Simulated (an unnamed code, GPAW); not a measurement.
# Accuracy in the optics of NiSe2 (model structure), part 2 of 2

Aim: to see which settings the spectrum of NiSe2 (model structure) depends on. The cell was made here by substitution or stacking, whether or not such a phase is known. The cell is first relaxed with the unnamed code.

GPAW 26.7.0; DFT, PBE, plane-wave PAW (GPAW data sets), scalar-relativistic, RPA, optical limit.

So far. Step 5 (Dielectric function, RPA): The most distinct maxima of the absorbance of the free sheet, E ∥ x lie at 1.18, 7.32 and 11.63 eV, the highest at 1.18 eV.  Step 6 (Broadening, 0.3 eV): The static polarisability goes from 16.0 to 15.4 Å.

## 7. Fewer bands (continued)

The runs together. Absorbance of the free sheet against photon energy; read off at these points:

```csv
photon energy (eV),base run (%),fewer bands (%)
0.00,0,0
0.50,1.46,1.45
1.00,10.1,10.0
1.18,11.2,11.1
1.50,9.95,9.94
2.00,7.91,7.94
2.50,7.56,7.62
2.90,8.68,8.76
3.00,8.53,8.61
3.50,7.23,7.31
4.00,4.88,4.95
4.50,4.35,4.40
5.00,5.12,5.18
5.50,4.77,4.84
6.00,5.21,-
6.50,7.68,-
7.00,9.05,-
7.32,9.17,-
7.50,8.98,-
8.00,7.40,-
8.50,6.72,-
9.00,6.91,-
9.50,7.37,-
10.00,8.10,-
10.50,8.26,-
11.00,8.30,-
11.50,8.58,-
11.63,8.82,-
12.00,7.70,-
12.50,6.22,-
13.00,5.17,-
13.50,4.94,-
14.00,4.88,-
14.50,4.99,-
15.00,5.15,-
15.50,5.09,-
16.00,5.16,-
16.50,4.98,-
17.00,4.34,-
17.50,3.76,-
18.00,3.55,-
```

The static polarisability goes from 16.0 to 15.9 Å.

## 8. One more variant

In this try the input is made faulty on purpose, to show what that does.

Contents of df.py:

```python
from gpaw.response.df import DielectricFunction

df = DielectricFunction('full.gpw', frequencies={'type': 'nonlinear', 'domega0': 0.03, 'omega2': 8},
                        ecut=30,
                        eta=0.2,
                        nbands=49,
                        txt='df.txt')
for direction in ['z']:
    df.get_dielectric_function(xc='RPA', direction=direction, filename=f'df_{direction}.csv')
```

Launch:

```bash
> OMP_NUM_THREADS=1 python df.py
```

Numbers of over 12 decimals in the logs are rounded to 6 here.

What it wrote:

```text
Using integrator: PointIntegrator
NonLinearFrequencyDescriptor(from 0.000 to 85.358 eV, 526 points)
Nonperiodic BCs:  [False False  True]
Using integrator: PointIntegrator
NonLinearFrequencyDescriptor(from 0.000 to 85.358 eV, 526 points)
Nonperiodic BCs:  [False False  True]

Calculating chi0 body with:
    Ground state adapter containing:
    Number of spins: 2
    Number of kpoints: 324
    Number of irreducible kpoints: 37
    Number of completely occupied states: 14
    Number of partially occupied states: 14

    Linear response parametrization:
    q_c: [0.0, 0.0, 0.0]
    Number of frequency points: 526
    Planewave cutoff: 30.0
    Number of bands: 49
    Number of planewaves: 83
    Broadening (eta): 0.2

Integrating chi0 body.

Symmetries of q_c:
    Direct symmetries (Uq -> q): 6
    Indirect symmetries (TUq -> q): 6
In total 12 allowed symmetries.

37 groups of equivalent kpoints. 88.580247% reduction.

Integral kind: spectral function

Calculating chi0 optical extensions with:
    Ground state adapter containing:
    Number of spins: 2
    Number of kpoints: 324
    Number of irreducible kpoints: 37
    Number of completely occupied states: 14
    Number of partially occupied states: 14

    Linear response parametrization:
    Number of frequency points: 526
    Planewave cutoff: 30.0
    Number of bands: 49
    Number of planewaves: 83
    Broadening (eta): 0.2
Integrating chi0 head and wings.

Symmetries of q_c:
    Direct symmetries (Uq -> q): 6
    Indirect symmetries (TUq -> q): 6
In total 12 allowed symmetries.

37 groups of equivalent kpoints. 88.580247% reduction.

Integral kind: spectral function wings
```

The run finished. A setting was moved off its sound value on purpose, so it serves as a test and not as the result.

The fault put into the input: no Coulomb truncation for a sheet.

The base run's input doesn't have this fault.

## 9. Local-field cutoff, 130 eV

The size of the dielectric matrix is changed.

Contents of df.py:

```python
from gpaw.response.df import DielectricFunction

df = DielectricFunction('full.gpw', frequencies={'type': 'nonlinear', 'domega0': 0.03, 'omega2': 8},
                        ecut=130,
                        eta=0.2,
                        nbands=49,
                        truncation='2D',
                        txt='df.txt')
for direction in ['z']:
    df.get_polarizability(xc='RPA', direction=direction, filename=f'df_{direction}.csv')
```

Launch:

```bash
> OMP_NUM_THREADS=1 python df.py
```

What it wrote:

```text
Using integrator: PointIntegrator
NonLinearFrequencyDescriptor(from 0.000 to 85.358 eV, 526 points)
Nonperiodic BCs:  [False False  True]
Using integrator: PointIntegrator
NonLinearFrequencyDescriptor(from 0.000 to 85.358 eV, 526 points)
Nonperiodic BCs:  [False False  True]

Calculating chi0 body with:
    Ground state adapter containing:
    Number of spins: 2
    Number of kpoints: 324
    Number of irreducible kpoints: 37
    Number of completely occupied states: 14
    Number of partially occupied states: 14

    Linear response parametrization:
    q_c: [0.0, 0.0, 0.0]
    Number of frequency points: 526
    Planewave cutoff: 130.0
    Number of bands: 49
    Number of planewaves: 701
    Broadening (eta): 0.2

Integrating chi0 body.

Symmetries of q_c:
    Direct symmetries (Uq -> q): 6
    Indirect symmetries (TUq -> q): 6
In total 12 allowed symmetries.

37 groups of equivalent kpoints. 88.580247% reduction.

Integral kind: spectral function
```

The run ended with an error.

## 10. The ladder

Missteps, static runs and runs along another axis are left out of this table.

The series side by side:

```
no.                       run  static polarisability along x (Å)
  1  dielectric function, RPA                              15.99
  2        broadening, 0.3 eV                              15.39
  3               fewer bands                              15.87
```

## 11. Results

```yaml
static_polarisability_along_x: 16.0 Å
```

The static polarisability, missteps apart, moves most in “broadening, 0.3 eV” (-4 %). It changes by under 1 % in “fewer bands”. On the mesh the gap is 0.22 eV and the least direct gap 0.71 eV, so on this mesh the band edges lie at different points. Across the runs of step 10 the static polarisability along x runs from 15.4 Å (broadening, 0.3 eV) to 16.0 Å (dielectric function, RPA). Excitons and phonon-assisted transitions are missing; PBE gaps are as a rule too small, which pulls the onset down and the polarisability up. The magnetic state comes from one start and need not be the lowest. The curves end at 18 eV, about where the summed bands run out. GPAW gives the polarisability directly, with the Coulomb interaction cut off across the sheet. The gap is small and seen on the mesh alone; bands may touch between the points, and no carriers' term was added. In this version of GPAW the matrix elements of the optical limit are incomplete, which can lower ε − 1 by up to a tenth where first-row anions or d states rule, and shift it by more in d metals. In the base run the sum runs over mesh points 0.11 Å⁻¹ apart with no interpolation, so peaks are partly noise of the mesh; over so small a direct gap single mesh points weigh heavily, so ε∞, n and their changes from run to run can be far off. Besides steps told in other documents, this task had 1 step that the program refused or didn't finish; those not told in a step above aren't shown.

[Machine, clock and banner lines and Python warnings are left out of the logs.]

[Logs are printed without paths, hosts, clocks, repeated set-up lines and the standing remarks that a program may print on its own settings, such as how far it seeks lower states.]

[Hosts, paths, dates, database ids (printed as entryN), source tags and the programs' standing remarks are cut or masked in the printed files.]
